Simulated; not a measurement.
# Band extrema and thermoelectric coefficients of SnO2, part 2 of 3

How do electrons and holes move in SnO2? Find the band edges, their curvature and the transport coefficients against doping.

DFT PBEsol, scalar-relativistic, plane waves, PAW; PAW set soft_1.

So far, gap on the ground-state mesh (eV): step 2 (a first look on a coarse mesh) 1.78.

## Step 3: Relaxing the structure

Gaps and masses hang on the geometry, which is therefore relaxed at this level first.

input.yaml reads:

```yaml
crystal:
  lattice:
    - [0.0, 4.52347, 4.52347]
    - [4.52347, 0.0, 4.52347]
    - [4.52347, 4.52347, 0.0]
  atoms:
    - { symbol: Sn, position: [0.125, 0.125, 0.625] }
    - { symbol: Sn, position: [0.625, 0.125, 0.125] }
    - { symbol: Sn, position: [0.125, 0.625, 0.125] }
    - { symbol: Sn, position: [0.125, 0.125, 0.125] }
    - { symbol: O, position: [0.890756, 0.890756, 0.890756] }
    - { symbol: O, position: [0.890756, 0.327732, 0.890756] }
    - { symbol: O, position: [0.890756, 0.890756, 0.327732] }
    - { symbol: O, position: [0.327732, 0.890756, 0.890756] }
    - { symbol: O, position: [0.922268, 0.359244, 0.359244] }
    - { symbol: O, position: [0.359244, 0.359244, 0.922268] }
    - { symbol: O, position: [0.359244, 0.922268, 0.359244] }
    - { symbol: O, position: [0.359244, 0.359244, 0.359244] }
kpoints:
  mp_grid: { grid: [6, 6, 6] }
hamiltonian:
  xc: pbesol
  pseudopotentials: { kind: paw, paw: { folder: soft_1 }, xc_functional: pbe }
scf:
  occupations: { method: gaussian, width: 0.02 }
output:
  forces: true
  stress: true
  eigenvalues: true
  write_density: true
  write_potential: true
  elf: true
  volumetric_format: npy
basis:
  ecutwfc: 600.0
relax:
  adjacent_minimum: "off"
  f_tol: 0.005
  max_steps: 80
  cell: { stress_tol: 0.05 }
```

The run is started by

```bash
dft run input.yaml --threads 4 --pin off --max-ram 10240MiB --backend cpu --events-out ev --progress --plain --runs-dir out
```

Numbers of over 12 decimals in the logs are rounded to 6 here.

Log:

```text
[...]
Crystal: 12 atoms, lattice volume = 185.117 Å³
Basis set: ecut = 600 eV, 6183 PW (Γ), exchange–correlation on 108×108×108 points (8 copies of the dense FFT grid, shifted against one another)
Bands: 64, of which v1, the nominal top of the filled ones, is band 52 counted from 1 (51 counted from 0)
Symmetry: 48 space group operations
[...]
k-points: 16 of 216
[...]
SCF iter   1: F=—  HF=-28285.048808 eV  |F-HF|=—  |Δ(HF+E_count)|=         —  Δρ=5.46e-2  dr2=4.40e0  ethr=3.10e-3  ⟨swp⟩=6.1  Hψ=4308  notcnv=0  defer=15
[...]
SCF iter   8: F=-28283.874659 eV  HF=-28283.874659 eV  |F-HF|=1.35e-7  |Δ(HF+E_count)|=   6.77e-6  Δρ=5.19e-6  dr2=6.04e-8  ethr=9.62e-11  ⟨swp⟩=19.8  Hψ=10214  notcnv=0
SCF 1 converged in 8 iterations: F = -28283.874659 eV  dr2 = 6.04e-8
[...]
relax step   1: F+E_penalty+E_count = -28283.87465929 eV  Δ(F+E_penalty+E_count) = +0.000e0 eV  max|allowed force component| = 2.092e-1 eV/Å  Δτ_max = 0.0000 Å  P = -4.692 GPa  Ω = 185.117 Å³  (8 SCF iters, dr2 threshold 1.00e-7 eV, accepted)
Crystal: 12 atoms, lattice volume = 176.372 Å³
Basis set: ecut = 600 eV, 5961 PW (Γ), exchange–correlation on 108×108×108 points (8 copies of the dense FFT grid, shifted against one another)
[...]
iter 1 solved again at ethr=2.80e-5 eV; its pass at ethr=3.10e-3 eV (dr2=2.91e-2 eV) is discarded
[...]
SCF iter   6: F=-28283.957467 eV  HF=-28283.957465 eV  |F-HF|=1.27e-6  |Δ(HF+E_count)|=   1.89e-5  Δρ=1.20e-5  dr2=3.27e-7  ethr=1.15e-9  ⟨swp⟩=19.1  Hψ=11303  notcnv=0
SCF 2 converged in 6 iterations: F = -28283.957467 eV  dr2 = 3.27e-7
relax step   2: F+E_penalty+E_count = -28283.95746675 eV  Δ(F+E_penalty+E_count) = -8.281e-2 eV  max|allowed force component| = 1.034e-1 eV/Å  Δτ_max = 0.0210 Å  P = +0.210 GPa  Ω = 176.372 Å³  energy of the carried Pulay correction = +7.074e-4 eV  (6 SCF iters, dr2 threshold 1.20e-6 eV, accepted)
Crystal: 12 atoms, lattice volume = 178.668 Å³
[...]
SCF iter   5: F=-28283.972158 eV  HF=-28283.972157 eV  |F-HF|=7.82e-7  |Δ(HF+E_count)|=   6.66e-6  Δρ=1.62e-5  dr2=6.00e-7  ethr=6.42e-10  ⟨swp⟩=15.6  Hψ=10199  notcnv=0
SCF 3 converged in 5 iterations: F = -28283.972158 eV  dr2 = 6.00e-7
relax step   3: F+E_penalty+E_count = -28283.97215796 eV  Δ(F+E_penalty+E_count) = -1.469e-2 eV  max|allowed force component| = 1.143e-2 eV/Å  Δτ_max = 0.0209 Å  P = +0.027 GPa  Ω = 178.668 Å³  energy of the carried Pulay correction = +5.184e-4 eV  (5 SCF iters, dr2 threshold 6.68e-7 eV, accepted)
[...]
relax step   4: F+E_penalty+E_count = -28283.97229164 eV  Δ(F+E_penalty+E_count) = -1.337e-4 eV  max|allowed force component| = 2.563e-4 eV/Å  Δτ_max = 0.0017 Å  P = -0.002 GPa  Ω = 178.529 Å³  energy of the carried Pulay correction = +5.297e-4 eV  (5 SCF iters, dr2 threshold 8.17e-9 eV, accepted)
[...]
SCF iter   4: F=-28283.971764 eV  HF=-28283.971764 eV  |F-HF|=7.28e-12  |Δ(HF+E_count)|=  6.55e-11  Δρ=1.34e-7  dr2=2.80e-11  ethr=1.00e-12  ⟨swp⟩=10.3  Hψ=6163  notcnv=0
SCF 5 converged in 4 iterations: F = -28283.971764 eV  dr2 = 2.80e-11
relax step   5: F+E_penalty+E_count = -28283.97176416 eV  Δ(F+E_penalty+E_count) = +5.275e-4 eV  max|allowed force component| = 2.243e-4 eV/Å  Δτ_max = 0.0000 Å  P = -0.003 GPa  Ω = 178.529 Å³  stress off target by 2.54e-3 GPa  SCF on the basis re-selected at this cell (its energy is not comparable with the rows above)  (4 SCF iters)
basis re-selected at this cell: Δ(F+E_penalty+E_count) = +5.275e-4 eV, ΔP = -0.001 GPa vs the last step (what re-selecting the basis moved, of the pressure what is left beyond the Pulay correction that the steps carried, after the strain that the cell walked since its last selection, with what the two solves' SCF thresholds leave and, on support functions, any second-order correction that the steps lacked; it is no m [...]
SCF converged after 4 iterations
Free energy (F): -28283.971764 eV
[...]
Internal energy: -28283.971764 eV  (E = F + TS)
E sigma→0 (E₀):  -28283.971764 eV
Fermi energy:    6.497614 eV
[...]
--- Forces (eV/Å), atoms counted from 1 ---
  atom   1  Sn     0.00000000    -0.00000000     0.00000000
  atom   2  Sn     0.00000000    -0.00000000    -0.00000000
  atom   3  Sn     0.00000000    -0.00000000    -0.00000000
  atom   4  Sn    -0.00000000     0.00000000     0.00000000
  atom   5  O      0.00022434     0.00022434     0.00022434
  atom   6  O     -0.00022434     0.00022434    -0.00022434
  atom   7  O     -0.00022434    -0.00022434     0.00022434
  atom   8  O      0.00022434    -0.00022434    -0.00022434
  atom   9  O     -0.00022434     0.00022434     0.00022434
  atom  10  O      0.00022434     0.00022434    -0.00022434
  atom  11  O      0.00022434    -0.00022434     0.00022434
  atom  12  O     -0.00022434    -0.00022434    -0.00022434
  max |Σ_I F_I| component: 1.36e-18 eV/Å
--- Stress (GPa, compression-positive) ---
       -0.002543      -0.000000      -0.000000
       -0.000000      -0.002543      -0.000000
       -0.000000      -0.000000      -0.002543
  P = ⅓ Tr σ = -0.0025 GPa (-0.025 kbar)
--- Band table (eV; the first three rows and the last of 16) ---
  k-point 0: bands = [... 48 lower, 5.0972, 5.5018, 5.5018, 5.5018, 7.4932, 11.0007, 11.0007, 11.0007, ... 8 higher]
  k-point 1: bands = [... 48 lower, 5.1230, 5.4370, 5.4659, 5.4659, 7.9110, 11.0392, 11.0925, 11.0925, ... 8 higher]
  k-point 2: bands = [... 48 lower, 5.1749, 5.2922, 5.3765, 5.3765, 8.7169, 10.9598, 11.2755, 11.2755, ... 8 higher]
  k-point 15: bands = [... 48 lower, 5.0958, 5.0958, 5.3950, 5.3950, 10.1857, 10.1857, 11.5031, 11.5031, ... 8 higher]
--- Relaxed structure (4 steps of the walk, 4 accepted, 1 SCFs on fresh bases) ---
  F+E_penalty+E_count = -28283.97176416 eV   max|allowed force component| = 2.243e-4 eV/Å   (the final SCF, on the basis selected at the relaxed cell)
  cell:  # Å, volume = 178.5295 Å³
    - [0, 4.469168, 4.469168]
    - [4.469168, 0, 4.469168]
    - [4.469168, 4.469168, 0]
  atoms:
    - { symbol: Sn, position: [0.125, 0.125, 0.625] }
    - { symbol: Sn, position: [0.625, 0.125, 0.125] }
    - { symbol: Sn, position: [0.125, 0.625, 0.125] }
    - { symbol: Sn, position: [0.125, 0.125, 0.125] }
    - { symbol: O, position: [0.890638, 0.890638, 0.890638] }
    - { symbol: O, position: [0.890638, 0.328086, 0.890638] }
    - { symbol: O, position: [0.890638, 0.890638, 0.328086] }
    - { symbol: O, position: [0.328086, 0.890638, 0.890638] }
    - { symbol: O, position: [0.921914, 0.359362, 0.359362] }
    - { symbol: O, position: [0.359362, 0.359362, 0.921914] }
    - { symbol: O, position: [0.359362, 0.921914, 0.359362] }
    - { symbol: O, position: [0.359362, 0.359362, 0.359362] }
```

The job ended after 27 s (4 threads of Arm Neoverse V2, shared host; peak memory 0.9 GiB; 1.7 min of CPU time).

Step by step:

| step | energy less that of the first step (eV) | largest force component (eV/Å) | pressure (GPa) | volume (Å³) |
| --- | --- | --- | --- | --- |
| 1 | 0.0000 | 0.2092 | -4.69 | 185.12 |
| 2 | -0.0828 | 0.1034 | 0.21 | 176.37 |
| 3 | -0.0975 | 0.0114 | 0.03 | 178.67 |
| 4 | -0.0976 | 0.0003 | 0.00 | 178.53 |
| 5* | -0.0971 | 0.0002 | 0.00 | 178.53 |

Relaxation steps marked * repeat the geometry before them on a plane-wave basis chosen anew for their cell, so energy and pressure can jump there.

The run keeps the 48 symmetry operations that it works with, so distortions that break them were not tested.

| conventional cell, symmetrised | before | after | change |
| --- | --- | --- | --- |
| a (Å) | 9.047 | 8.938 | -1.2 % |
| b (Å) | 9.047 | 8.938 | -1.2 % |
| c (Å) | 9.047 | 8.938 | -1.2 % |
| volume (Å³/atom) | 15.43 | 14.88 | -3.6 % |

This step gave:

```
free energy                         : -28283.9718 eV
pressure                            : -0.002543 GPa
energy per atom                     : -2356.9976 eV
volume per atom                     : 14.88 Å³/atom
gap on the ground-state mesh        : 1.991 eV
direct gap on the ground-state mesh : 1.991 eV
```

ELF in the ac plane of the conventional cell at fractional y = 0.125, with atoms of Sn and O within 0.2 Å of it. It is the smooth field of the valence electrons, not physical close to the nuclei.

Values, 13 rows by 16 columns, each cell a mean:
```
0.27 0.67 0.70 0.45 0.18 0.16 0.15 0.18 0.44 0.70 0.71 0.44 0.07 0.04 0.04 0.02
0.54 0.81 0.66 0.71 0.26 0.04 0.01 0.17 0.60 0.69 0.77 0.68 0.16 0.00 0.00 0.06
0.31 0.67 0.70 0.56 0.21 0.16 0.15 0.18 0.34 0.66 0.71 0.41 0.05 0.03 0.05 0.04
0.15 0.22 0.24 0.20 0.34 0.61 0.60 0.34 0.06 0.11 0.12 0.03 0.16 0.52 0.57 0.32
0.24 0.05 0.02 0.18 0.60 0.66 0.75 0.67 0.14 0.01 0.00 0.06 0.52 0.83 0.72 0.69
0.23 0.12 0.10 0.18 0.43 0.74 0.80 0.54 0.07 0.01 0.02 0.04 0.39 0.75 0.70 0.66
0.25 0.48 0.46 0.24 0.09 0.21 0.25 0.07 0.08 0.35 0.41 0.19 0.14 0.30 0.35 0.24
0.58 0.68 0.74 0.62 0.13 0.01 0.00 0.04 0.47 0.82 0.78 0.65 0.23 0.08 0.05 0.18
0.51 0.76 0.82 0.62 0.12 0.01 0.01 0.05 0.47 0.77 0.65 0.69 0.25 0.08 0.05 0.18
0.15 0.36 0.41 0.15 0.04 0.20 0.25 0.11 0.17 0.42 0.50 0.33 0.20 0.34 0.33 0.19
0.09 0.02 0.01 0.03 0.37 0.76 0.77 0.56 0.21 0.12 0.10 0.19 0.52 0.71 0.74 0.55
0.14 0.00 0.00 0.06 0.52 0.80 0.63 0.71 0.25 0.05 0.02 0.18 0.57 0.72 0.81 0.68
0.03 0.09 0.12 0.05 0.22 0.56 0.64 0.46 0.18 0.23 0.22 0.17 0.23 0.53 0.58 0.28
```
Columns run along a (8.9 Å), rows up along c (8.9 Å), edges of the conventional cell, whose origin can differ from the input's. Atoms in or near the plane, at fractional coordinates: Sn at (0.88, 0.38), Sn at (0.38, 0.88), Sn at (0.62, 0.12), Sn at (0.12, 0.62), O at (0.11, 0.39), O at (0.61, 0.89), O at (0.39, 0.11), O at (0.89, 0.61), O at (0.86, 0.14), O at (0.36, 0.64), O at (0.64, 0.36), O at (0.14, 0.86).

Electrostatic potential energy in the ac plane of the conventional cell at fractional y = 0.125, with atoms of Sn and O within 0.2 Å of it. With pseudopotentials it is smooth inside the atoms' cores, unlike the true potential.

Ten even steps from '_' (-32 eV) to '@' (14 eV), each cell a mean:
```
@@@@@@@@@@@@%%**==::--**##%%##++##%%@@@@@@@@@@@@@@
@@@@##++++%%##----++--::****..__::%%@@@@@@@@@@@@@@
@@%%--____++**::##@@%%::++++____..##@@@@@@@@@@@@@@
@@%%::____==**::++@@##::++##--..--%%@@@@@@@@@@@@@@
@@%%++::--####==::::::--##%%%%%%@@@@@@@@@@@@@@@@@@
@@%%##**##%%%%##**++++##%%@@@@@@@@@@@@@@@@@@@@@@@@
%%++----==**%%%%**++##%%@@@@@@@@@@@@@@@@@@@@@@@@@@
**::--++----##++..__--%%@@@@@@@@@@@@@@@@@@##++**%%
++::%%@@##::**==____::%%@@@@@@@@@@@@@@@@##..__..**
++::##@@++::****::..++@@@@@@@@@@@@@@@@@@##..____**
##--::--::==##%%%%%%@@@@@@@@@@@@@@@@@@@@%%==::==##
%%##++++**##%%@@@@@@@@@@@@@@@@@@@@@@@@%%%%######%%
%%##****%%%%@@@@@@@@@@@@@@@@@@@@@@@@%%##++----==##
##==____++@@@@@@@@@@@@@@@@@@@@**++##%%++::==++::==
##::____--@@@@@@@@@@@@@@@@@@**..__::##==--@@@@++--
##++..::**@@@@@@@@@@@@@@@@@@++____..##==--%%@@==--
%%%%%%%%@@@@@@@@@@@@@@@@@@@@##--::++%%**--::::::++
@@@@@@@@@@@@@@@@@@@@@@@@@@%%########%%%%**++++**%%
@@@@@@@@@@@@@@@@@@@@@@@@%%##==----++##%%##++**%%@@
@@@@@@@@@@@@@@@@%%++++####==::++==::++##--__..**@@
@@@@@@@@@@@@@@@@==____--##::++@@@@--==**..____++@@
@@@@@@@@@@@@@@@@--____--##--==%%%%::==##==..--##@@
@@@@@@@@@@@@@@@@**::::**%%++::::::--**%%%%##%%@@@@
@@@@@@@@@@@@@@%%######%%%%##**++++##%%@@@@@@@@@@@@
```
Columns run along a (8.9 Å; values clipped at the 3rd and 97th percentile), rows up along c (8.9 Å), edges of the conventional cell, whose origin can differ from the input's. Atoms in or near the plane, at fractional coordinates: Sn at (0.88, 0.38), Sn at (0.38, 0.88), Sn at (0.62, 0.12), Sn at (0.12, 0.62), O at (0.11, 0.39), O at (0.61, 0.89), O at (0.39, 0.11), O at (0.89, 0.61), O at (0.86, 0.14), O at (0.36, 0.64), O at (0.64, 0.36), O at (0.14, 0.86).

Valence density in the ac plane of the conventional cell at fractional y = 0.125, with atoms of Sn and O within 0.2 Å of it. It is the smooth field of the valence electrons, not physical close to the nuclei.

Values in units of 1e0 e/Å³, 13 rows by 16 columns, each cell a mean:
```
0.1 0.4 0.8 0.4 0.3 2.0 2.6 0.6 0.6 2.1 1.8 0.3 0.0 0.0 0.0 0.0
0.2 2.5 5.6 1.7 1.0 7.1 9.1 2.0 1.0 4.7 3.9 0.5 0.0 0.0 0.0 0.0
0.2 1.2 2.5 0.9 0.4 2.0 2.7 0.6 0.3 0.7 0.6 0.1 0.0 0.0 0.0 0.0
0.2 1.0 1.4 0.4 0.4 1.3 1.1 0.2 0.1 0.0 0.0 0.0 0.0 0.2 0.3 0.2
0.9 6.5 8.5 1.8 1.0 5.0 4.1 0.5 0.0 0.0 0.0 0.0 0.2 2.0 4.4 1.4
0.6 3.5 4.6 1.0 0.4 1.4 1.2 0.2 0.0 0.0 0.0 0.0 0.2 1.8 3.9 1.3
0.3 0.8 0.7 0.2 0.1 0.1 0.1 0.0 0.0 0.1 0.2 0.1 0.2 0.6 0.8 0.4
1.0 4.4 3.6 0.4 0.0 0.0 0.0 0.0 0.1 1.3 2.9 1.0 0.7 5.1 6.7 1.5
0.7 2.5 2.1 0.3 0.0 0.0 0.0 0.0 0.2 2.3 5.2 1.6 0.8 5.2 6.7 1.5
0.1 0.2 0.1 0.0 0.0 0.0 0.1 0.1 0.1 0.6 0.9 0.4 0.3 0.7 0.8 0.2
0.0 0.0 0.0 0.0 0.1 0.8 1.6 0.6 0.5 3.4 4.5 1.0 0.8 3.3 2.7 0.4
0.0 0.0 0.0 0.0 0.2 2.6 5.8 1.8 1.0 6.5 8.5 1.8 0.9 3.8 3.2 0.4
0.0 0.0 0.0 0.0 0.1 0.8 1.4 0.6 0.3 1.1 1.4 0.3 0.2 0.3 0.3 0.1
```
Columns run along a (8.9 Å), rows up along c (8.9 Å), edges of the conventional cell, whose origin can differ from the input's. Atoms in or near the plane, at fractional coordinates: Sn at (0.88, 0.38), Sn at (0.38, 0.88), Sn at (0.62, 0.12), Sn at (0.12, 0.62), O at (0.11, 0.39), O at (0.61, 0.89), O at (0.39, 0.11), O at (0.89, 0.61), O at (0.86, 0.14), O at (0.36, 0.64), O at (0.64, 0.36), O at (0.14, 0.86).

## Step 4: Tight relaxation

The runs that follow take small differences, which need a base closer to rest than an ordinary relaxation gives.

input.yaml reads:

```yaml
crystal:
  lattice:
    - [0.0, 4.4691677559, 4.4691677559]
    - [4.4691677559, 0.0, 4.4691677559]
    - [4.4691677559, 4.4691677559, 0.0]
  atoms:
    - { symbol: Sn, position: [0.125, 0.125, 0.625] }
    - { symbol: Sn, position: [0.625, 0.125, 0.125] }
    - { symbol: Sn, position: [0.125, 0.625, 0.125] }
    - { symbol: Sn, position: [0.125, 0.125, 0.125] }
    - { symbol: O, position: [0.8906378909, 0.8906378909, 0.8906378909] }
    - { symbol: O, position: [0.8906378909, 0.3280863274, 0.8906378909] }
    - { symbol: O, position: [0.8906378909, 0.8906378909, 0.3280863274] }
    - { symbol: O, position: [0.3280863274, 0.8906378909, 0.8906378909] }
    - { symbol: O, position: [0.9219136726, 0.3593621091, 0.3593621091] }
    - { symbol: O, position: [0.3593621091, 0.3593621091, 0.9219136726] }
    - { symbol: O, position: [0.3593621091, 0.9219136726, 0.3593621091] }
    - { symbol: O, position: [0.3593621091, 0.3593621091, 0.3593621091] }
kpoints:
  mp_grid: { grid: [6, 6, 6] }
hamiltonian:
  xc: pbesol
  pseudopotentials: { kind: paw, paw: { folder: soft_1 }, xc_functional: pbe }
scf:
  occupations: { method: fixed }
output:
  forces: true
  stress: true
  eigenvalues: true
basis:
  ecutwfc: 600.0
relax:
  adjacent_minimum: "off"
  f_tol: 0.001
  max_steps: 60
  cell: { stress_tol: 0.01 }
```

Log:

```text
[...]
Crystal: 12 atoms, lattice volume = 178.529 Å³
Basis set: ecut = 600 eV, 5961 PW (Γ), exchange–correlation on 108×108×108 points (8 copies of the dense FFT grid, shifted against one another)
Bands: 64, of which v1, the nominal top of the filled ones, is band 52 counted from 1 (51 counted from 0)
Symmetry: 48 space group operations
[...]
k-points: 16 of 216
[...]
- { symbol: O, position: [0.890638, 0.328086, 0.890638] }
    - { symbol: O, position: [0.890638, 0.890638, 0.328086] }
    - { symbol: O, position: [0.328086, 0.890638, 0.890638] }
    - { symbol: O, position: [0.921913672625, 0.359362109125, 0.359362109125] }
    - { symbol: O, position: [0.359362109125, 0.359362109125, 0.921913672625] }
    - { symbol: O, position: [0.359362109125, 0.921913672625, 0.359362109125] }
    - { symbol: O, position: [0.359362109125, 0.359362109125, 0.359362109125] }
[key lines of the parts left out:]
SCF converged after 8 iterations
Free energy (F): -28283.971764 eV
Fermi energy:    5.501770 eV
P = ⅓ Tr σ = -0.0025 GPa (-0.025 kbar)
```

Run time: 11 s. Hardware: 4 threads; peak memory 0.87 GiB; 43 s of CPU time.

Little changed from the start: no atom moved by 0.005 Å and no cell edge by 0.1 %.

This step gave:

| Quantity | Value |
| --- | --- |
| pressure | -0.002548 GPa |

[end of part 2 of 3]

[Launcher and loader lines and one remark on files are left out of these logs.]

[Logs are printed without paths, hosts, clocks, repeated set-up lines and the standing remarks that a program may print on its own settings, such as how far it seeks lower states.]

[Hosts, paths, dates, database ids (printed as entryN), source tags and the programs' standing remarks are cut or masked in the printed files.]
